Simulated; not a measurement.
**The valence band of KClO3 as photoemission sees it**

Wanted: projected DOS of KClO3, weighted into photoemission and X-ray emission spectra, at several levels of theory.

Program: an electronic-structure code. Level of theory: DFT, PBEsol, plane-wave PAW, default files, scalar-relativistic, in the first sound run; inputs show where later runs differ. Results are calculated unless marked as measured.

### Step 1. The structure

It takes space group R3m (No. 160, trigonal). The conventional cell has a = 5.824 Å, b = 5.824 Å, c = 9.105 Å, α = 90.00°, β = 90.00°, γ = 120.00°. Nearest to K lie 9 O at 2.92 to 3.06 Å. Nearest to Cl lie 3 O at 1.51 Å. O has 1 Cl at 1.51 Å and 3 K at 2.92 to 3.06 Å nearest. Farther neighbours and most contacts between anions are not listed.

### Step 2. The base run

First the ground state, then the DOS by atom and shell, which the cross sections turn into spectra. The DOS is taken on a denser mesh than the density.

input.yaml reads:

```yaml
crystal:
  lattice:
    - [2.9120081997, 1.681248718, 3.0349034013]
    - [-2.9120081997, 1.681248718, 3.0349034013]
    - [0.0, -3.362497436, 3.0349034013]
  atoms:
    - { symbol: K, position: [0.981463, 0.981463, 0.981463] }
    - { symbol: Cl, position: [0.489136, 0.489136, 0.489136] }
    - { symbol: O, position: [0.412752, 0.412752, 0.828861] }
    - { symbol: O, position: [0.412752, 0.828861, 0.412752] }
    - { symbol: O, position: [0.828861, 0.412752, 0.412752] }
kpoints:
  mp_grid: { grid: [6, 6, 6] }
  band_path:
    path:
      - [[0.0, 0.0, 0.0], [0.5, 0.5, 0.5], [0.628744, 0.371256, 0.5]]
      - [[0.5, -0.371256, 0.371256], [0.5, 0.0, 0.0], [0.0, 0.0, 0.0], [0.435628, -0.435628, 0.0]]
      - [[0.564372, 0.0, 0.435628], [0.5, 0.0, 0.5], [0.0, 0.0, 0.0]]
    npoints: 12
scf:
  occupations: { method: fermi_dirac, width: 0.02 }
  n_extra_bands: 14
hamiltonian:
  xc: pbesol
  pseudopotentials: { kind: paw }
output:
  forces: true
  stress: true
  dos:
    projected: true
    de: 0.05
    e_range: [-30, 12]
    nscf_kmesh: { grid: [10, 10, 10] }
  fatbands: true
```

The run is started by

```
$ dft run input.yaml --threads 2 --pin off --max-ram 4096MiB --backend cpu --events-out ev --progress --plain --runs-dir out
```

Numbers of over 12 decimals in the logs are rounded to 6 here.

What it wrote:

```text
scf.n_extra_bands = 14 over 17 filled bands (N_el = 34.0): the run solves 31 bands
Engine: dft, aarch64-unknown-linux-gnu
Pseudopotentials: kind: paw
Pseudopotential: K, paw, valence charge 9, recommended cutoff 420 eV (normal), K.paw
Pseudopotential: Cl, paw, valence charge 7, recommended cutoff 420 eV (normal), Cl.paw
Pseudopotential: O, paw, valence charge 6, recommended cutoff 420 eV (normal), O.paw
Functional definition: PBEsol
  exchange = pbesol_x
  correlation = pbesol_c
Crystal: 5 atoms, lattice volume = 89.150 Å³
Basis set: ecut = 420 eV, 1739 PW (Γ), exchange–correlation on 64×64×64 points (8 copies of the dense FFT grid, shifted against one another)
Bands: 31, of which v1, the nominal top of the filled ones, is band 17 counted from 1 (16 counted from 0)
Symmetry: 6 space group operations
Space group: R3m (ITA 160), of the structure as read, at distance tolerance 4.5e-5 Å
k-points: 32 of 216 (time reversal used)
Non-local potential: K, projectors of the file, l = 0: 3, l = 1: 2, l = 2: 2
Non-local potential: Cl, projectors of the file, l = 0: 2, l = 1: 2, l = 2: 2
Non-local potential: O, projectors of the file, l = 0: 2, l = 1: 2, l = 2: 1
PAW form: soft (Blöchl's): semilocal exchange-correlation on the pseudo side does not see the compensation charge
PAW frozen core: K, regenerated for the run's functional, and the local potential with it (the file was generated under x = pbe(κ = 0.804, μ = 0.219515), c = pbe(β = 0.066725))
PAW frozen core: Cl, regenerated for the run's functional, and the local potential with it (the file was generated under x = pbe(κ = 0.804, μ = 0.219515), c = pbe(β = 0.066725))
PAW frozen core: O, regenerated for the run's functional, and the local potential with it (the file was generated under x = pbe(κ = 0.804, μ = 0.219515), c = pbe(β = 0.066725))
PAW one-centre angular grid: K, 110 points (default); XC on 64 Gauss nodes
PAW one-centre angular grid: Cl, 110 points (default); XC on 64 Gauss nodes
PAW one-centre angular grid: O, 110 points (default); XC on 64 Gauss nodes
Initial density: superposition of atomic densities (neutral atoms: chi_scale 0, normalization atom), corrected by the library's trained network
Initial wavefunctions: pseudopotential atomic-orbital guess
Functional: x = pbesol(κ = 0.804, μ = 0.123457), c = pbesol(β = 0.046)
SCF iter   1: F=—  HF=-4255.705684 eV  |F-HF|=—  |Δ(HF+E_count)|=         —  Δρ=7.56e-3  dr2=3.56e-2  ethr=1.77e-3  ⟨swp⟩=6.0  Hψ=5247  notcnv=0  defer=39
preconditioner: auto → Resta (q_TF=auto, 2.323 Å⁻¹)  ε∞=2.5  [insulator: Δε(μ)=5.082 eV  Ē_g=17.346 eV  σ=0.020 eV  W_gap=1.00  n_scr=20 (ndim 8)  ℏωp=21.5 eV  f_vac=0.141  D(μ)=0.00/eV (n_scr^D=0)  ε∞_Penn≈2.5]
SCF iter   2: F=—  HF=-4255.699700 eV  |F-HF|=—  |Δ(HF+E_count)|=   5.98e-3  Δρ=1.96e-3  dr2=2.06e-3  ethr=1.05e-4  ⟨swp⟩=2.0  Hψ=1652  notcnv=0  defer=296
SCF iter   3: F=—  HF=-4255.699963 eV  |F-HF|=—  |Δ(HF+E_count)|=   2.64e-4  Δρ=9.24e-4  dr2=4.12e-4  ethr=6.07e-6  ⟨swp⟩=2.0  Hψ=1180  notcnv=0  defer=296
SCF iter   4: F=—  HF=-4255.700224 eV  |F-HF|=—  |Δ(HF+E_count)|=   2.61e-4  Δρ=2.41e-4  dr2=3.89e-5  ethr=1.21e-6  ⟨swp⟩=2.0  Hψ=1255  notcnv=0  defer=296
SCF iter   5: F=—  HF=-4255.700249 eV  |F-HF|=—  |Δ(HF+E_count)|=   2.42e-5  Δρ=6.77e-5  dr2=3.74e-6  ethr=1.14e-7  ⟨swp⟩=2.0  Hψ=992  notcnv=0  defer=296
SCF iter   6: F=—  HF=-4255.700257 eV  |F-HF|=—  |Δ(HF+E_count)|=   8.02e-6  Δρ=1.14e-5  dr2=1.41e-7  ethr=1.10e-8  ⟨swp⟩=2.0  Hψ=1110  notcnv=0  defer=296
SCF iter   7: F=-4255.700257 eV  HF=-4255.700257 eV  |F-HF|=3.73e-9  |Δ(HF+E_count)|=   3.02e-7  Δρ=2.80e-6  dr2=7.85e-9  ethr=2.94e-10  ⟨swp⟩=9.5  Hψ=5604  notcnv=0
SCF 1 converged in 7 iterations: F = -4255.700257 eV  dr2 = 7.85e-9
  greatest PAW one-centre occupation: 0.986 electrons in one spin orbital (limit 2), on the K atom at site 0 (counted from 0), in its partial waves of l = 0
NSCF: frozen V_eff on 87 k-points
NSCF: frozen V_eff on 116 k-points
SCF converged after 7 iterations
Free energy (F): -4255.700257 eV
Harris-Foulkes:  -4255.700257 eV  (|F-HF|=3.73e-9)
Internal energy: -4255.700257 eV  (E = F + TS)
E sigma→0 (E₀):  -4255.700257 eV
Fermi energy:    4.625979 eV
--- Per-component energies (eV) ---
  E_band       = -254.111069
  E_kinetic    = 942.833100
  E_local      = -2314.486867  (includes V_loc(G=0)·N_el)
  E_nonlocal   = 188.315380
  E_hartree    = 813.585860
  E_xc         = -457.002900
  E_vxc        = -564.076293  (∫ρ·V_xc dr)
  E_paw        = -1860.122271  (= ΣΔE_a)
  E_vpaw       = -133.873659  (= ΣTr[D̂ρ^β])
  E_aug_tail   = 0.007217  (compensation charges beyond the density's cutoff)
  E_ewald      = -1569.121956
  E_core_change = 0.292181  (= ΣΔE_core)
  E_smearing   = -0.000000  (= −TS)
  E_closure    = -0.000000  (closes the sum)
  Σ components = -4255.700257   (vs F -4255.700257, Δ=0.00e0)
--- Forces (eV/Å), atoms counted from 1 ---
  atom   1  K      0.00000000     0.00000000     0.06647633
  atom   2  Cl     0.00000000     0.00000000     0.15224636
  atom   3  O      0.00000000     0.18073826    -0.07290352
  atom   4  O      0.15652392    -0.09036913    -0.07290352
  atom   5  O     -0.15652392    -0.09036913    -0.07290352
  max |Σ_I F_I| component: 1.21e-5 eV/Å
--- Stress (GPa, compression-positive) ---
       -1.907976       0.000000       0.000000
        0.000000      -1.907976       0.000000
        0.000000       0.000000      -1.128829
  P = ⅓ Tr σ = -1.6483 GPa (-16.483 kbar)
--- Band table (eV; the first three rows and the last of 32) ---
  k-point 0: bands = [... 13 lower, 0.6115, 0.6115, 1.3504, 1.6324, 7.6475, 8.7556, 8.7556, 9.0251, ... 10 higher]
  k-point 1: bands = [... 13 lower, 0.5400, 0.5916, 1.4377, 1.5835, 7.9034, 8.5803, 8.7696, 9.1177, ... 10 higher]
  k-point 2: bands = [... 13 lower, 0.4867, 0.5518, 1.4876, 1.5830, 7.9792, 8.7807, 8.7960, 9.3020, ... 10 higher]
  k-point 31: bands = [... 13 lower, 0.9102, 0.9102, 1.7831, 2.0691, 7.1871, 7.1871, 7.8995, 10.3969, ... 10 higher]
```

Wall time 22 s (2 threads of Arm Neoverse V2, shared host); peak memory 0.41 GiB; 43 s of CPU time.

This step gave:

| Quantity | Value |
| --- | --- |
| free energy | -4255.7003 eV |
| Fermi energy | 4.626 eV |
| symmetry operations | 6 |
| pressure | -1.648 GPa |
| gap on the k-mesh | 5.118 eV |
| zero of energy | valence-band maximum |
| share of occupied states in no projected shell | 0.0156 of the occupied states in the window |
| gap on the path | 5.118 eV |
| least direct gap on the path | 5.118 eV |
| valence top on path | 0 eV |

Electronic bands along the path, in eV, zero at the valence-band maximum; v1 is the highest filled band, c1 the lowest empty one:

```tsv
point	v4	v3	v2	v1	c1	c2	c3
Γ	-1.46	-1.46	-0.72	-0.44	5.58	6.69	6.69
halfway	-1.32	-1.32	-0.43	-0.36	5.88	5.88	6.00
T	-1.16	-1.16	-0.29	0.00	5.12	5.12	5.83
halfway	-1.20	-1.17	-0.31	-0.01	5.16	5.17	5.94
H2	-1.29	-1.20	-0.38	-0.05	5.26	5.32	6.23
jump to H0	-1.29	-1.20	-0.38	-0.05	5.26	5.32	6.23
halfway	-1.54	-1.40	-0.59	-0.25	5.61	6.13	7.17
L	-1.58	-1.54	-0.63	-0.41	5.71	6.74	7.13
halfway	-1.57	-1.50	-0.56	-0.53	6.00	6.46	6.71
Γ	-1.46	-1.46	-0.72	-0.44	5.58	6.69	6.69
halfway	-1.61	-1.50	-0.60	-0.45	6.03	6.53	6.84
S0	-1.56	-1.29	-0.52	-0.18	5.51	5.71	7.09
jump to S2	-1.56	-1.29	-0.52	-0.18	5.51	5.71	7.09
halfway	-1.57	-1.26	-0.50	-0.17	5.50	5.62	7.07
F	-1.57	-1.25	-0.49	-0.17	5.51	5.58	7.06
halfway	-1.59	-1.35	-0.49	-0.46	5.99	6.10	6.63
Γ	-1.46	-1.46	-0.72	-0.44	5.58	6.69	6.69
```

Of the projections kept (K s, K p, Cl s, Cl p, O s, O p, not projected), the largest for each band there; the rest of the weight can lie on other orbitals:

```tsv
point	v4	v3	v2	v1	c1	c2	c3
Γ	O p 0.95	O p 0.95	O p 0.76	O p 1.00	K s 0.60	Cl p 0.44	Cl p 0.44
T	O p 0.94	O p 0.94	O p 1.00	O p 0.69	Cl p 0.45	Cl p 0.45	O p 0.45
H2	O p 0.93	O p 0.95	O p 0.99	O p 0.72	Cl p 0.43	Cl p 0.44	O p 0.45
H0	O p 0.93	O p 0.95	O p 0.99	O p 0.72	Cl p 0.43	Cl p 0.44	O p 0.45
L	O p 0.92	O p 0.95	O p 0.99	O p 0.75	Cl p 0.40	Cl p 0.43	O p 0.47
Γ	O p 0.95	O p 0.95	O p 0.76	O p 1.00	K s 0.60	Cl p 0.44	Cl p 0.44
```

The DOS has structure finer than the step of the table below, so its rows give means over 2 eV, whole bins alone (the curve runs from -25.5 to 14.0 eV). Peaks (eV: height): total -24.0: 20, -18.9: 36.6, -11.1: 40.5, -6.3: 15.6; O 2p -6.3: 7.77, -2.6: 10.9, -1.5: 11.8, -0.5: 9.99; K 3p -11.1: 39.9; Cl 3p -18.9: 9.01, -6.9: 2.96, -6.3: 4.28, 5.7: 2.06; O 2s -24.0: 6.99, -18.9: 25.2, -6.3: 3.11.

* holds the states left over by the projection beside any projected weight of its own. DOS against E, zero at the valence-band maximum; means over each step; 7 of 8 lines; values in states/eV/cell:

```tsv
E (eV)	total	O 2p	K 3p	Cl 3p	O 2s	Cl 3s	K 4p*
-24	1.000	0.128	1.5e-4	0.0313	0.350	0.463	0
-22	0	0	0	0	0	0	0
-20	0.105	0.00498	6.2e-5	0.0259	0.0725	0	0
-18	1.89	0.0899	0.00105	0.465	1.31	3.3e-5	0
-16	0	0	0	0	0	0	0
-14	0	0	0	0	0	0	0
-12	3.00	0.0656	2.72	0.0222	0.118	0.0638	0.00151
-10	1	0.107	0.249	0.0786	0.364	0.192	0.00226
-8	0.192	0.0823	0	0.0770	0.0228	9.2e-4	0.00409
-6	2.81	1.34	0	0.878	0.511	0.0102	0.0526
-4	0.0126	0.0116	0	4.0e-5	0	0	5.2e-4
-2	3.99	3.74	0	0.0455	0.00690	0.00250	0.157
0	2.00	1.74	0	0.113	0.00191	0.0748	0.0585
2	0	0	0	0	0	0	0
4	0	0	0	0	0	0	0
6	2.71	0.958	0	0.975	0.159	0.0732	0.366
8	2.22	0.306	0	0.116	0.0238	0.0865	1.21
10	4.07	0.0772	0	0.0284	0.00540	0.0104	3.80
12	2.66	0.0413	0	0.0160	0.00402	0.00769	2.55
```

This run's widths, added to any smearing of the DOS itself: Gaussian 0.3 eV, Lorentzian 0.1 eV plus 0.08 an eV of depth. The intensity by binding energy, zero at the valence-band maximum; values in % of the maximum within 13 eV:

```tsv
binding energy (eV)	60 eV	100 eV	1486.7 eV	5414.7 eV
-1	1.48	1.61	0.622	0.669
0	24.0	25.3	8.54	11.7
1	28.6	28.8	4.38	3.01
2	18.9	19.0	2.98	1.96
3	44.1	44.0	5.93	3.40
4	3.66	4.16	1.88	1.85
5	3.84	4.91	3.42	3.56
6	22.3	28.7	19.7	20.5
7	27.8	36.5	25.6	25.8
8	4.31	6.39	6.39	6.75
9	2.85	5.52	8.41	9.23
10	6.71	15.2	27.6	31.9
11	19.4	52.0	98.7	99.7
12	5.63	14.9	28.1	27.9
13	1.87	4.56	8.24	8.53
14	1.14	2.57	4.44	4.84
15	1.01	2.12	3.52	4.06
16	1.22	2.45	3.94	4.76
17	2.09	4.09	6.41	7.94
18	5.44	10.6	16.4	20.3
19	11.2	21.8	33.5	41.5
20	4.40	8.52	13.3	17.0
21	2.02	3.83	6.40	9.00
22	1.71	3.11	5.86	9.54
23	2.75	4.78	10.1	18.3
24	4.65	7.95	17.5	32.9
25	2.47	4.24	9.21	17.1
```

Maxima picked by a test of local sharpness, so broad peaks and shoulders can be missing; peaks within 0.45 eV of a curve's cut are left out. Valence peaks, by row:

```tsv
photon energy (eV)	binding energy (eV)	height (% of the maximum within 13 eV)	main shell	its share (%)
60	23.99	4.657	O 2s	41.79
60	18.89	11.36	O 2s	75.15
60	11.04	19.49	K 3p	60.66
60	6.486	46.06	O 2p	76.29
60	2.686	84.89	O 2p	99.54
60	1.436	100	O 2p	99.28
60	0.4865	98.8	O 2p	98.32
100	23.99	7.967	O 2s	48.72
100	18.89	22.12	O 2s	76.95
100	11.09	52.56	K 3p	77.25
100	6.486	59.4	O 2p	58.53
100	2.686	84.53	O 2p	98.91
100	1.436	99.98	O 2p	98.25
100	0.4865	100	O 2p	96.12
1487	23.99	17.51	Cl 3s	58.73
1487	18.89	34.01	O 2s	84.93
1487	11.09	100	K 3p	80.17
1487	6.486	40.5	O 2s	52.46
1487	2.686	10.35	O 2p	84.34
1487	1.436	13.01	O 2p	78.84
1487	0.3365	21.94	O 2p	39.51
5415	23.99	32.91	Cl 3s	72.43
5415	18.89	42.15	O 2s	89.36
5415	11.04	100	K 3p	65.9
5415	6.486	41.89	O 2s	66.15
5415	2.736	5.198	O 2p	60.44
5415	1.436	6.929	O 2p	53.94
5415	0.2865	27.42	Cl 3s	75.19
```

The intensity has structure finer than the step of the table below, so its rows give means over 1 eV, whole bins alone (the curve runs from -25.5 to 1.39 eV). Peaks (eV: height): Cl K-beta -18.9: 33.1, -6.6: 99.8, -0.3: 22.6; Cl K-beta, E along x -18.9: 49.1, -6.5: 76.1; Cl K-beta, E along y -18.9: 49.1, -6.5: 76.1; Cl K-beta, E along z -6.7: 155, -0.3: 63.0; Cl L2,3 -24.0: 99.9, -10.7: 94.9, -0.3: 94.3.

Shapes are the site's partial DOS without matrix elements, which overweights lines from ligand s bands. Table of intensity by emission energy less the core level's binding energy, zero at the valence-band maximum; means over each step; 7 of 9 lines; values in % of the unpolarised maximum:

```tsv
emission energy less the core level's binding energy (eV)	Cl K-beta	Cl K-beta, E along x	Cl K-beta, E along y	Cl K-beta, E along z	Cl L2,3	O K	O K, E along x
-25	2.26	1.59	1.59	3.59	52.3	0.794	1.04
-24	3.26	2.22	2.22	5.33	92.8	1.35	1.77
-23	3.46	3.33	3.33	3.71	53.1	0.842	1.10
-22	4.37	5.54	5.54	2.01	21.4	0.445	0.567
-21	7.62	10.8	10.8	1.33	10.7	0.391	0.483
-20	17.1	25.2	25.2	1.11	6.39	0.653	0.793
-19	30.8	45.7	45.7	1.08	4.36	1.26	1.52
-18	20.4	30.0	30.0	1.11	3.29	0.760	0.913
-17	8.90	12.7	12.7	1.23	2.74	0.360	0.423
-16	4.80	6.45	6.45	1.50	2.57	0.265	0.301
-15	3.30	3.96	3.96	1.97	2.78	0.260	0.288
-14	2.84	2.83	2.83	2.86	3.67	0.311	0.337
-13	3.18	2.33	2.33	4.90	6.65	0.468	0.499
-12	5.26	2.24	2.24	11.3	21.8	1.14	1.20
-11	10.3	2.52	2.52	25.8	75.3	2.96	2.97
-10	9.33	3.21	3.21	21.6	43.9	1.97	1.98
-9	9.33	5.36	5.36	17.3	9.55	1.47	1.60
-8	22.5	13.7	13.7	39.9	4.42	3.55	4.00
-7	76.8	51.1	51.1	128	5.58	20.7	23.7
-6	63.7	51.6	51.6	88.1	4.19	19.0	22.4
-5	16.4	13.1	13.1	23.2	1.46	3.68	4.16
-4	6.77	5.26	5.26	9.81	1.03	4.32	4.70
-3	4.91	4.14	4.14	6.46	1.03	44.6	49.9
-2	6.48	6.24	6.24	6.97	1.69	40.8	34.7
-1	11.8	6.52	6.52	22.4	9.98	59.9	52.6
0	15.1	1.82	1.82	41.6	40.9	36.4	25.7
```

Sums over each group's atoms; left-over states aren't shared out by site. Site centres, by row:

```tsv
group	element	shell	occupied states	centre of occupied part (eV)	centre up to the window's top (eV)
K1	K	4s	0.2417	-8.453	5.972
K1	K	3p	5.939	-11.1	-11.1
Cl2	Cl	3s	1.615	-17.3	-12.83
Cl2	Cl	3p	3.473	-10.1	-3.571
O3	O	2s	5.51	-15.67	-14.22
O3	O	2p	14.6	-3.366	-1.723
```

The spectra weight each projected shell by its atomic cross section (Dirac–Hartree–Slater) and angular factor, for unpolarised light with the analyser at 54.7° from the beam. Broadening, on top of any smearing of the DOS itself: a Gaussian of 0.3 eV and a Lorentzian of 0.1 eV plus 0.08 times the binding energy (full widths), Fermi edge at 20 K. Curves are cut 10 eV under the photon energy, above any shell that the free atom's threshold puts out of reach, or at the lower edge of the window: 25.5 eV at 60 eV, 25.5 eV at 100 eV, 25.5 eV at 1486.7 eV and 25.5 eV at 5414.7 eV. A star in tables and legends marks shells that hold the states left over by the projection (1.6 % of the filled ones), a stand-in for orbitals that the files don't project on. Dipole terms alone, which is rough above 3 keV; no background, satellites or final-state effects.

How the area divides among the shells (%):

```tsv
shell	60 eV	100 eV	1486.7 eV	5414.7 eV
K 3p	6.2	15.6	34.5	24.6
Cl 3s	1.8	2.7	13.6	27.0
Cl 3p	3.6	6.9	9.3	5.9
O 2s	12.7	18.9	35.9	40.1
O 2p	75.8	55.9	6.5	2.0
```

Cross sections used, in Mb an electron:

```tsv
shell	60 eV	100 eV	1486.7 eV	5414.7 eV
K 3p	0.18	0.20	8.2e-4	1.4e-5
Cl 3s	0.20	0.13	0.0012	5.8e-5
Cl 3p	0.18	0.15	3.8e-4	5.6e-6
O 2s	0.41	0.26	9.4e-4	2.4e-5
O 2p	0.89	0.29	6.3e-5	4.6e-7
```

At this level the gap is 5.12 eV on the path.

### Step 3. With LDA

This step: DFT, LDA, plane-wave PAW, default files, scalar-relativistic.

The run is repeated with LDA on the same cell, to see how much the levels hang on the functional.

Edit input.yaml of step 2 so:

```diff
@@ -23,3 +23,3 @@
 hamiltonian:
-  xc: pbesol
+  xc: lda
   pseudopotentials: { kind: paw }
```

What it wrote:

```text
[...]
Crystal: 5 atoms, lattice volume = 89.150 Å³
Basis set: ecut = 420 eV, 1739 PW (Γ)
Bands: 31, of which v1, the nominal top of the filled ones, is band 17 counted from 1 (16 counted from 0)
Symmetry: 6 space group operations
[...]
k-points: 32 of 216 (time reversal used)
[...]
SCF iter   1: F=—  HF=-4202.235148 eV  |F-HF|=—  |Δ(HF+E_count)|=         —  Δρ=9.99e-3  dr2=7.66e-2  ethr=1.77e-3  ⟨swp⟩=6.0  Hψ=5258  notcnv=0  defer=35
[...]
SCF iter   7: F=-4202.213330 eV  HF=-4202.213330 eV  |F-HF|=2.20e-9  |Δ(HF+E_count)|=   1.81e-7  Δρ=2.88e-6  dr2=7.96e-9  ethr=2.94e-10  ⟨swp⟩=9.5  Hψ=5155  notcnv=0
SCF 1 converged in 7 iterations: F = -4202.213330 eV  dr2 = 7.96e-9
[...]
NSCF: frozen V_eff on 87 k-points
[...]
SCF converged after 7 iterations
Free energy (F): -4202.213330 eV
[...]
Internal energy: -4202.213330 eV  (E = F + TS)
E sigma→0 (E₀):  -4202.213330 eV
Fermi energy:    4.298045 eV
[...]
--- Forces (eV/Å), atoms counted from 1 ---
  atom   1  K      0.00000000     0.00000000     0.12559365
  atom   2  Cl     0.00000000     0.00000000     0.41307574
  atom   3  O      0.00000000     0.48884762    -0.17956994
  atom   4  O      0.42335446    -0.24442381    -0.17956994
  atom   5  O     -0.42335446    -0.24442381    -0.17956994
  max |Σ_I F_I| component: 4.04e-5 eV/Å
--- Stress (GPa, compression-positive) ---
       -5.153557       0.000000      -0.000000
        0.000000      -5.153557       0.000000
        0.000000       0.000000      -3.323318
  P = ⅓ Tr σ = -4.5435 GPa (-45.435 kbar)
--- Band table (eV; the first three rows and the last of 32) ---
  k-point 0: bands = [... 13 lower, 0.3121, 0.3121, 1.0407, 1.3433, 7.1407, 8.4114, 8.4114, 8.5832, ... 10 higher]
  k-point 1: bands = [... 13 lower, 0.2366, 0.2911, 1.1319, 1.2922, 7.4087, 8.2223, 8.4258, 8.6780, ... 10 higher]
  k-point 2: bands = [... 13 lower, 0.1830, 0.2490, 1.1921, 1.2814, 7.6077, 8.3112, 8.4531, 8.8519, ... 10 higher]
  k-point 31: bands = [... 13 lower, 0.6182, 0.6182, 1.4972, 1.7772, 6.8235, 6.8235, 7.4719, 9.8416, ... 10 higher]
```

Elapsed: 22 s, on 2 threads; peak memory 0.41 GiB; 42 s of CPU time.

Numbers from this step:

```
free energy                                    : -4202.2133 eV
Fermi energy                                   : 4.298 eV
pressure                                       : -4.543 GPa
gap on the k-mesh                              : 5.046 eV
share of occupied states in no projected shell : 0.0149 of the occupied states in the window
gap on the path                                : 5.046 eV
least direct gap on the path                   : 5.046 eV
```

Electronic bands along the path, in eV, zero at the valence-band maximum; v1 is the highest filled band, c1 the lowest empty one:

```tsv
point	v4	v3	v2	v1	c1	c2	c3
Γ	-1.47	-1.47	-0.74	-0.43	5.36	6.63	6.63
halfway	-1.32	-1.32	-0.44	-0.36	5.82	5.82	5.84
T	-1.16	-1.16	-0.28	0.00	5.05	5.05	5.70
halfway	-1.20	-1.17	-0.31	-0.01	5.09	5.10	5.80
H2	-1.29	-1.20	-0.37	-0.05	5.19	5.25	6.11
jump to H0	-1.29	-1.20	-0.37	-0.05	5.19	5.25	6.11
halfway	-1.55	-1.41	-0.60	-0.25	5.54	6.06	7.07
L	-1.59	-1.55	-0.64	-0.42	5.64	6.69	7.04
halfway	-1.58	-1.51	-0.57	-0.54	5.86	6.34	6.66
Γ	-1.47	-1.47	-0.74	-0.43	5.36	6.63	6.63
halfway	-1.62	-1.51	-0.60	-0.46	5.94	6.47	6.67
S0	-1.57	-1.29	-0.52	-0.18	5.44	5.64	6.98
jump to S2	-1.57	-1.29	-0.52	-0.18	5.44	5.64	6.98
halfway	-1.58	-1.26	-0.50	-0.17	5.43	5.54	6.95
F	-1.58	-1.25	-0.49	-0.17	5.45	5.49	6.94
halfway	-1.60	-1.36	-0.49	-0.47	5.87	6.04	6.50
Γ	-1.47	-1.47	-0.74	-0.43	5.36	6.63	6.63
```

Of the projections kept (K s, K p, Cl s, Cl p, O s, O p, not projected), the largest for each band there; the rest of the weight can lie on other orbitals:

```tsv
point	v4	v3	v2	v1	c1	c2	c3
Γ	O p 0.95	O p 0.95	O p 0.76	O p 1.00	K s 0.61	Cl p 0.44	Cl p 0.44
T	O p 0.94	O p 0.94	O p 1.00	O p 0.69	Cl p 0.45	Cl p 0.45	O p 0.44
H2	O p 0.93	O p 0.94	O p 0.99	O p 0.71	Cl p 0.43	Cl p 0.44	O p 0.45
H0	O p 0.93	O p 0.94	O p 0.99	O p 0.71	Cl p 0.43	Cl p 0.44	O p 0.45
L	O p 0.91	O p 0.95	O p 0.99	O p 0.75	Cl p 0.39	Cl p 0.43	O p 0.46
Γ	O p 0.95	O p 0.95	O p 0.76	O p 1.00	K s 0.61	Cl p 0.44	Cl p 0.44
```

Side by side:

```tsv
quantity	this run	base run	difference
gap on the path (eV)	5.0462	5.118	-0.0718
least direct gap on the path (eV)	5.0462	5.118	-0.0718
gap on the k-mesh (eV)	5.0462	5.1180	-0.0717
```

One result that differs is the gap on the path, 5.05 eV against 5.12 eV.

At this level the gap is 5.05 eV on the path.

[end of part 1 of 2]

[Logs are printed without paths, hosts, clocks, repeated set-up lines and the standing remarks that a program may print on its own settings, such as how far it seeks lower states.]

[Hosts, paths, dates, database ids (printed as entryN), source tags and the programs' standing remarks are cut or masked in the printed files.]

[Maps of the electrostatic potential energy from the program leave out the sawtooth potential of an applied field or a dipole correction, so their vacuum need not be flat; work functions include it.]

[Peak lists hold at most the 14 tallest peaks of each spectrum; further lines can be left out.]
